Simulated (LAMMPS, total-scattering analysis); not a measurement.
# A molecular-dynamics model of 75P2O5-25SnO2 (mol %) and its diffraction

The run below follows 75P2O5-25SnO2 (mol %) down in temperature and asks what total scattering would show at each stop.

Method: classical molecular dynamics (LAMMPS) with the Morse and Coulomb pair potential with partial charges (Pedone, Malavasi, Menziani, Cormack and Segre, J. Phys. Chem. B 110, 11780 (2006)). Composition: P 25.0, Sn 4.2, O 70.8 atom %; 600 atoms.

## The run

The step of 2 fs has to resolve the fastest vibration, that of the lightest atoms and stiffest bonds. The random start is relaxed with capped moves and melted at fixed volume, so that it is forgotten as far as a few ps allow. The hottest part of the cooling also runs at fixed volume, because an open network can foam at zero pressure; below that the barostat finds the density. Long-range Coulomb forces go by PPPM, as in the potential's fit.

The input, in.lmp:

```
# melt and quench of 75P2O5-25SnO2 (mol %)
units metal
atom_style charge
boundary p p p
region box block 0 20.2836 0 20.2836 0 20.2836
create_box 3 box
mass 1 30.9738   # P
mass 2 118.7100   # Sn
mass 3 15.9990   # O
create_atoms 1 random 150 3115 NULL overlap 1.5 maxtry 2000
create_atoms 2 random 25 3122 NULL overlap 1.5 maxtry 2000
create_atoms 3 random 425 3129 NULL overlap 1.5 maxtry 2000
pair_style hybrid/overlay pedone 5.5 coul/long 8.0
pair_coeff * * coul/long
pair_coeff 1 3 pedone 0.831326 2.585833 1.800790 1   # P-O
pair_coeff 2 3 pedone 0.079400 2.156770 2.633076 3   # Sn-O
pair_coeff 3 3 pedone 0.042395 1.379316 3.618701 22   # O-O
set type 1 charge 3
set type 2 charge 2.4
set type 3 charge -1.2
kspace_style pppm 1.0e-4
neigh_modify delay 0 every 1 check yes
thermo_style custom step time temp pe press density
thermo_modify norm yes
timestep 0.002
thermo 100
minimize 1e-4 1e-4 200 2000
reset_timestep 0
velocity all create 3500 3116 mom yes dist gaussian
fix lim all nve/limit 0.05
fix lan all langevin 3500 3500 0.2 3117 zero yes
thermo 500
run 1000 post no
unfix lim
unfix lan
thermo 1333
fix md all nvt temp 3500 3500 0.2
run 4000 post no
unfix md
thermo 3250
fix md all nvt temp 3500 2200 0.2
run 6500 post no
unfix md
thermo 200
fix md all npt temp 2200 2000 0.2 iso 0 0 2
run 1000 post no
unfix md
thermo 1250
fix md all npt temp 2000 2000 0.2 iso 0 0 2
run 2500 post no
unfix md
print "== production at 2000 K"
dump d all custom 200 s0.traj id type xu yu zu
dump_modify d sort id format float %.3f
thermo 100
fix md all npt temp 2000 2000 0.2 iso 0 0 2
run 4000 post no
unfix md
undump d
[... 1 more blocks of the same form, at 1200 K ...]
thermo 900
fix md all npt temp 1200 300 0.2 iso 0 0 2
run 4500 post no
unfix md
thermo 1250
fix md all npt temp 300 300 0.2 iso 0 0 2
run 2500 post no
unfix md
print "== production at 300 K"
dump d all custom 200 s2.traj id type xu yu zu
dump_modify d sort id format float %.3f
thermo 100
fix md all npt temp 300 300 0.2 iso 0 0 2
run 4000 post no
unfix md
undump d
```

```console
$ lmp -in in.lmp -log none -nocite
```

```text
[a thinned log: between the lines shown up to 5 are left out unmarked, longer gaps are marked]
LAMMPS (22 Jul 2025 - Update 4)
Created orthogonal box = (0 0 0) to (20.2836 20.2836 20.2836)
Created 150 atoms
Created 25 atoms
Created 425 atoms
PPPM initialization ...
  G vector (1/distance) = 0.38898553
  grid = 24 24 24
  estimated relative force accuracy = 5.861675e-05
   Step          Time           Temp          PotEng         Press         Density
         0   0              0             -0.92748058     698448.25      2.8680072
       100   0.2            0             -21.603459      6040.271       2.8680072
       104   0.208          0             -21.615621      7739.9393      2.8680072
Loop time of 0.334709 s on 1 MPI rank(s) for 104 steps with 600 atoms
  Force two-norm initial, final = 1062.2184 8.7828494
[... 8 lines left out ...]
      1333   2.666          2689.4856     -21.414984      22233.185      2.8680072
[... 8 lines left out ...]
     11500   23             2375.1823     -21.587811     -8869.5087      2.8680072
[... 8 lines left out ...]
     12500   25             2009.5419     -21.614272     -9036.5946      2.8423263
[... 6 lines left out ...]
== production at 2000 K (one thermo line in eight is kept)
     15000   30             1975.3916     -21.628644      13281.854      2.9348671
[... 8 lines left out ...]
     19200   38.4           1905.4224     -21.627002     -517.15287      2.8651345
[... 8 lines left out ...]
     23750   47.5           1206.4549     -21.751013     -1449.2034      2.9402512
== production at 1200 K (one thermo line in eight is kept)
     27900   55.8           1200.0501     -21.748264     -11048.815      2.9145205
[... 8 lines left out ...]
     32400   64.8           652.56244     -21.831722      1586.3204      2.9778791
[... 7 lines left out ...]
     36500   73             328.78461     -21.878332     -6911.2911      2.9791454
Loop time of 8.19295 s on 1 MPI rank(s) for 2500 steps with 600 atoms
== production at 300 K (one thermo line in eight is kept)
   Step          Time           Temp          PotEng         Press         Density
     36500   73             328.78461     -21.878332     -6911.4551      2.9791454
     37300   74.6           305.46493     -21.87493      -2989.6715      2.9668385
     38100   76.2           297.20722     -21.876788     -4843.3321      2.9790599
     38900   77.8           298.68822     -21.874646     -3381.8199      2.9799241
     39700   79.4           302.00341     -21.874658      2011.3744      2.9817121
     40500   81             295.48705     -21.877269      2469.9504      2.9937916
Loop time of 13.0005 s on 1 MPI rank(s) for 4000 steps with 600 atoms
```

Time and hardware: 2.1 min on 1 thread of Intel(R) Xeon(R) 6975P-C (Granite Rapids), with other jobs on the host, peak memory 0.097 GiB.

## Analysis

S(Q) is the Faber–Ziman total, Σ ci cj fi fj (Sij − 1)/⟨f⟩² + 1. Below 4 Å⁻¹ the partials are summed on the cell's own reciprocal vectors (from 0.31 Å⁻¹) and folded with a Gaussian of σ = 0.07 Å⁻¹; above it they are transforms of g(r) out to 10.1 Å, tapered over the last 40 %. X-rays take neutral-atom form factors, neutrons coherent lengths (P 5.13, Sn 6.2239, O 5.8037 fm). G(r) = 4πrρ₀[g(r) − 1] carries the resolution of a Lorch-windowed transform up to 25 Å⁻¹. The patterns are simulated, not measured. The potential has fixed partial charges and no three-body term, so angles and changes of cation coordination with composition are its weak points, and some glasses come out too dense. Each stop is averaged over 20 or 21 frames.

```
T (K)    state  density (g/cm³)  first clear X-ray maximum (Å⁻¹)  its height (X-ray)  first clear neutron maximum (Å⁻¹)  its height (neutron)  P–O (Å)  O around P  Sn–O (Å)  O on one former (%)      held  D over the elements, rough (10⁻⁹ m²/s)
 2000  viscous            2.858                             1.72                1.74                               1.72                  1.41     1.53        4.06      2.03                 54.8  pressure                            0.13 to 0.21
 1200    rigid            2.933                             1.71                1.76                               1.72                  1.48     1.53        4.11      2.03                 54.2  pressure                                       -
  300    rigid            2.985                             1.73                1.83                               1.73                  1.51     1.53        4.16      2.05                 52.3  pressure                                       -
```

X-ray S(Q):

```
Q (Å⁻¹)  2000 K  1200 K  300 K
    0.8   -0.24   -0.28  -0.29
    1.1    0.15    0.12   0.11
    1.4    0.83    0.85   0.77
    1.7    1.73    1.75   1.81
    2.0    1.14    1.17   1.20
    2.3    0.67    0.67   0.63
    2.6    0.46    0.39   0.39
    2.9    0.40    0.41   0.34
    3.2    0.74    0.74   0.71
    3.5    1.02    0.85   0.95
    3.8    1.21    1.11   1.22
    4.1    1.12    1.22   1.21
    4.4    1.10    1.06   1.08
    4.7    1.07    1.04   1.04
    5.0    1.03    1.02   1.01
    5.3    1.09    1.06   1.03
    5.6    1.12    1.14   1.11
    5.9    1.08    1.10   1.14
    6.2    1.01    1.03   1.06
    6.5    0.94    0.94   0.92
    6.8    0.90    0.88   0.86
    7.1    0.89    0.88   0.87
    7.4    0.90    0.93   0.94
    7.7    0.94    0.96   0.97
    8.0    0.98    0.96   0.93
    8.3    1.01    0.98   0.98
    8.6    1.04    1.02   1.02
    8.9    1.07    1.07   1.04
```

At 300 K the maxima of S(Q), Q in Å⁻¹ (height), are X-ray: 1.73 (1.83), 3.70 (1.33), 5.84 (1.14), 9.37 (1.14); neutron: 1.73 (1.51), 3.36 (1.06), 5.43 (1.37), 8.37 (1.16). Its shells:

| pair | first peak (Å) | g there | first minimum (Å) | g there | neighbours | X-ray weight (f = Z) | neutron weight |
| --- | --- | --- | --- | --- | --- | --- | --- |
| P–O | 1.53 | 19.0 | 1.96 | 0.06 | 4.2 O per P, 1.5 P per O | 0.32 | 0.33 |
| Sn–O | 2.05 | 8.8 | 2.62 | 0.10 | 5.7 O per Sn, 0.3 Sn per O | 0.18 | 0.07 |
| O–O | 2.48 | 4.6 | 3.66 | 0.70 | 9.8 | 0.24 | 0.53 |
| P–P | 3.10 | 7.0 | 3.52 | 0.11 | 2.7 | 0.11 | 0.05 |
| P–Sn | 3.49 | 7.5 | 3.94 | 0.23 | 0.9 Sn per P, 5.6 P per Sn | 0.12 | 0.02 |

Bonded neighbours (only these pairs count: cutoffs P–O 1.96 Å, Sn–O 2.62 Å): P: 4 86 %, 5 13 %, 6 1.3 %; Sn: 5 30 %, 6 66 %, 7 4.0 %; O: 1 20 %, 2 80 %. Bridging oxygens per network former of four or fewer bonds: P: Q0 0.8 %, Q1 13 %, Q2 42 %, Q3 36 %, Q4 9.2 %. Oxygen by network formers bound (Si, B, P, Ge and Al count): none 0.5 %, one 52 %, two 47 %. O–P–O peak at 110°, P–O–P peak at 164° and O–Sn–O peak at 88°. These counts come from 4 frames.

The tapered transform alone would put 1.65 at the X-ray maximum of 1.73 Å⁻¹, where the reciprocal vectors give 1.83: a cut in r lowers sharp peaks, which is why the direct sum is used there.

**Reading.** From 2000 to 300 K the sample goes from a slowly flowing liquid to rigid on the time of the run, and the density goes from 2.858 to 2.985 g/cm³. The first P–O shell holds 4.2 O at 1.53 Å, and g falls to nearly zero behind it. The first Sn–O shell holds 5.7 O at 2.05 Å, and g falls to nearly zero behind it. Unlike atoms are nearest: the pair functions peak at 1.53 Å (P–O) and 2.48 Å (O–O). The ratio of these peaks, 1.62 (±0.04), compares with 1.73 for a triangle, 1.63 for a tetrahedron and 1.41 for an octahedron, and P has 4.2 anions. The weights that differ most between the probes (X-ray, neutron): O–O 0.24 and 0.53, Sn–O 0.18 and 0.07 and P–Sn 0.12 and 0.02. The first neutron maximum, at 1.73 Å⁻¹, has Q r₁ = 2.7, far below the 7.7 of dense packing: it marks order on a period of 3.6 Å, between structural units. The first sharp neutron peak moves from 1.72 to 1.73 Å⁻¹ and rises from 1.41 to 1.51. The quench is many orders of magnitude faster than melt spinning, so the glass is little relaxed.

[Logs are printed without paths, hosts, clocks, repeated set-up lines and the standing remarks that a program may print on its own settings, such as how far it seeks lower states.]
